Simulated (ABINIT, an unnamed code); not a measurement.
# A GW chain in ABINIT: GeS (Pnma), part 3 of 3

Aim: the G0W0 gap of GeS (Pnma) on PBE, step by step.

ABINIT 10.8.3; PBE and many-body steps on it, plane waves. Known limits of the many-body steps: not at the basis limit; no spin-orbit coupling; coarse k mesh.

So far. Step 4 (Empty states on the mesh, 1×4×4 mesh, 430 bands): On this mesh the gap is 1.131 eV. Step 5 (Screening, 1×4×4 mesh, 392 bands, screening to 217.7 eV): Local fields lower ε∞ by 14 %. On a Γ-centred mesh this coarse the value itself is usually too large, while a short band sum pulls it down.

### Step 6. Self-energy, 1×4×4 mesh, 392 bands, screening to 217.7 eV

The self-energy is evaluated for the states that the input lists, and the levels follow from it, in one-shot runs by the linearised quasiparticle equation.

This step: G0W0 on PBE, plane waves, norm-conserving pseudopotentials.

File run.abi:

```
acell 3*1.0 Angstrom
rprim 
  10.481000000000 0.000000000000 0.000000000000
  0.000000000000 3.646000000000 0.000000000000
  0.000000000000 0.000000000000 4.299000000000
ntypat 2
znucl 32 16
natom 8
typat 1 1 1 1 2 2 2 2
xred 
  0.122100000000 0.250000000000 0.127700000000
  0.377900000000 0.750000000000 0.627700000000
  0.622100000000 0.250000000000 0.372300000000
  0.877900000000 0.750000000000 0.872300000000
  0.849500000000 0.250000000000 0.502300000000
  0.650500000000 0.750000000000 0.002300000000
  0.349500000000 0.250000000000 0.997700000000
  0.150500000000 0.750000000000 0.497700000000
pp_dirpath "pseudos"
pseudos "Ge.upf, S.upf"
ecut 56
ngkpt 1 4 4
nshiftk 1
shiftk 0 0 0
kptopt 1
chksymbreak 0
istwfk *1
occopt 1
irdwfk 1
optdriver 4
nband 392
gwcalctyp 0
ecutsigx 56
symsigma 1
nkptgw 1
kptgw 
  0.0000000000 0.0000000000 0.0000000000
bdgw 
  55 58
ecuteps 8
irdscr 1
ppmodel 1
indata_prefix "in"
outdata_prefix "out"
tmpdata_prefix "tmp"
gwmem 10
```

On the command line:

```console
$ OMP_NUM_THREADS=1 mpirun -n 16 abinit run.abi > log
```

Numbers of over 12 decimals in the logs are rounded to 6 here.

The program printed:

```text
.Version 10.8.3 of ABINIT. v10.8.2 released Aug 2026.

 Symmetries : space group Pn m a (# 62); Bravais oP (primitive ortho.)
[... echo of the input left out ...]
== DATASET  1 ==================================================================
-   mpi_nproc: 16, omp_nthreads: 1 (-1 if OMP is not activated)

--- !DatasetInfo
iteration_state: {dtset: 1, }
dimensions: {natom: 8, nkpt: 9, mband: 392, nsppol: 1, nspinor: 1, nspden: 1, mpw: 22228, }
cutoff_energies: {ecut:  56.0, pawecutdg:  -1.0, }
electrons: {nelect:   1.12000000E+02, charge:   0.00000000E+00, occopt:   1.00000000E+00, tsmear:   1.00000000E-02, }

 SIGMA: Calculation of the GW corrections

 Based on a program developped by R.W. Godby, V. Olevano, G. Onida, and L. Reining.
 Incorporated in ABINIT by V. Olevano, G.-M. Rignanese, and M. Torrent.
.Using double precision arithmetic ; gwpc =  8

[... cell and pseudopotentials left out ...]
--------------------------------------------------------------------------------

 ==== K-mesh for the wavefunctions ====
 Number of points in the irreducible wedge :     9
[... list of points left out ...]
 Together with  8 symmetry operations and time-reversal symmetry
 yields    16 points in the full Brillouin Zone.

 ==== Q-mesh for screening function ====
 Number of points in the irreducible wedge :     9
[... list of points left out ...]
 Together with  8 symmetry operations and time-reversal symmetry
 yields    16 points in the full Brillouin Zone.

 vcoul_init : cutoff-mode = AUXILIARY_FUNCTION
 q-points for optical limit:   1
     1)      0.000010    0.000020    0.000030
 setmesh: FFT mesh size selected  =   144x   50x   60
          total number of points  =       432000

 Number of electrons calculated from density =  112.0000; Expected =  112.0000
 average of density, n =  0.101026
 r_s =    1.3320
 omega_plasma =   30.6601 [eV]

 === KS Band Gaps ===
  >>>> For spin  1
   Minimum direct gap =   1.1306 [eV], located at k-point      :   0.0000  0.0000  0.0000
   Fundamental gap    =   1.1306 [eV], Top of valence bands at :   0.0000  0.0000  0.0000
                                       Bottom of conduction at :   0.0000  0.0000  0.0000
 SIGMA fundamental parameters:
 PLASMON POLE MODEL  1
 number of plane-waves for SigmaX                22179
 number of plane-waves for SigmaC and W           1203
 number of plane-waves for wavefunctions         22179
 number of bands                                   392
 number of independent spin polarizations            1
 number of spinorial components                      1
 number of k-points in IBZ                           9
 number of q-points in IBZ                           9
 number of symmetry operations                       8
 number of k-points in BZ                           16
 number of q-points in BZ                           16
 number of frequencies for dSigma/dE                 9
 frequency step for dSigma/dE [eV]                0.25
 number of omega for Sigma on real axis              0
 max omega for Sigma on real axis  [eV]           0.00
 zcut for avoiding poles [eV]                     0.10

 EPSILON^-1 parameters (SCR file):
 dimension of the eps^-1 matrix on file           1203
 dimension of the eps^-1 matrix used              1203
 number of plane-waves for wavefunctions         22179
 number of bands                                   392
 number of q-points in IBZ                           9
 number of frequencies                               2
 number of real frequencies                          1
 number of imag frequencies                          1

 matrix elements of self-energy operator (all in [eV])

 Perturbative Calculation

--- !SelfEnergy_ee
iteration_state: {dtset: 1, }
kpoint     : [   0.000,    0.000,    0.000, ]
spin       : 1
KS_gap     :    1.131
QP_gap     :    1.748
Delta_QP_KS:    0.617
data: !SigmaeeData |
     Band     E0 <VxcDFT>   SigX SigC(E0)      Z dSigC/dE  Sig(E)    E-E0       E
       55   4.583 -12.823 -15.086   1.557   0.773  -0.293 -13.369  -0.546   4.037
       56   5.423 -13.494 -15.302   1.208   0.774  -0.291 -13.959  -0.465   4.959
       57   6.554 -11.378  -7.293  -3.893   0.794  -0.260 -11.225   0.153   6.706
       58   8.008 -11.105  -6.965  -3.987   0.795  -0.258 -10.984   0.122   8.129

== END DATASET(S) ==============================================================
================================================================================

 -outvars: echo values of variables after computation  --------
           etotal      0.0000000000E+00
            nband         392
             nkpt           9
          spgroup          62
 [... the other variables as echoed above ...]

 Calculation completed.
```

This step gave:

- G0W0 gap on the points computed: 1.747 eV
- starting gap on the mesh: 1.131 eV
- k of the valence top: 0, 0, 0
- k of the conduction bottom: 0, 0, 0
- Z at the valence top: 0.774
- Z at the conduction bottom: 0.794
- least direct G0W0 gap on the computed points: 1.747 eV

The gap on the mesh goes from 1.13 eV to 1.75 eV, a correction of +0.62 eV.

Limits: finite bands, cutoff and mesh; no spin-orbit coupling; coarse k mesh. v1 is the top filled band, c1 the lowest empty one. Levels before and after the correction, in eV, zero at the valence-band top of each column:

|  | conduction bottom | valence top |
| --- | --- | --- |
| Kohn-Sham | 1.13 | 0.00 |
| G0W0 | 1.75 | 0.00 |

|  | level | energy (eV) |
| --- | --- | --- |
| Kohn-Sham | Γ v2 | -0.840 |
| Kohn-Sham | Γ v1 | 0.000 |
| Kohn-Sham | Γ c1 | 1.131 |
| Kohn-Sham | Γ c2 | 2.585 |
| G0W0 | Γ v2 | -0.922 |
| G0W0 | Γ v1 | 0.000 |
| G0W0 | Γ c1 | 1.747 |
| G0W0 | Γ c2 | 3.170 |

### Step 8. Results

| Property | Result |
| --- | --- |
| PBE gap | 1.13 eV, direct |
| G0W0 gap on the mesh | 1.75 eV |
| GW settings | 1×4×4 mesh, 392 bands, screening to 217.7 eV, Godby-Needs plasmon pole |
| known limits | not at the basis limit; no spin-orbit coupling; coarse k mesh |

G0W0 moves the gap on the mesh from 1.13 eV to 1.75 eV (+0.62 eV), with Z of 0.77 and 0.79 at the edges. Local fields lower the RPA ε∞ on this mesh from 13.69 to 11.84; a Γ-centred mesh this coarse tends to raise both, most where the direct gap is narrow, while a short band sum lowers them. Only 1 of the mesh's irreducible points was corrected, so a valley elsewhere could overtake. The dearest step here is «screening». Against experiment, by G0W0@PBE: the direct gap of 1.75 eV lies −0.03 eV from the measured 1.78 eV (exciton, 5 K, 2021); the direct gap of 1.75 eV lies −0.03 eV from the measured 1.778 eV (exciton, 0 K, encapsulated, 2023). An exciton line or allowed optical edge lies below the quasiparticle gap by the binding energy; a forbidden edge can push the onset above it. The calculation has static nuclei and no excitons; a measured gap holds zero-point and thermal motion, which mostly lowers it. Bands and cutoff are finite, so the gap is not at the basis limit. The miss can reach some tenths of an eV and take either sign; the mesh is an error of its own. In the G0W0 run levels were corrected at 1 k point alone, so a gap called «on the mesh» is the least over those, and an edge elsewhere would be missed. The 1×4×4 mesh is coarse for this cell, which bears on the long-range parts of exchange and screening. The many-body steps are scalar-relativistic: spin-orbit coupling is not in them.

[Paths, hosts, dates, memory and timing lines, banners, echoed tables and standing remarks are left out of the program output.]

[Logs are printed without paths, hosts, clocks, repeated set-up lines and the standing remarks that a program may print on its own settings, such as how far it seeks lower states.]

[Runs of the session that timed out or met a known fault of the program may be left out.]

[Hosts, paths, dates, database ids (printed as entryN), source tags and the programs' standing remarks are cut or masked in the printed files.]

[G0W0 gaps are taken among the corrected bands and points alone; a level outside them can change the order at an edge.]

[Where the unnamed code stands beside ABINIT at settings called matched, ABINIT's density can come from a denser mesh and the files from another edition; pairs whose starting gaps differed by over 0.03 eV were left out, so agreement reads better than it is.]
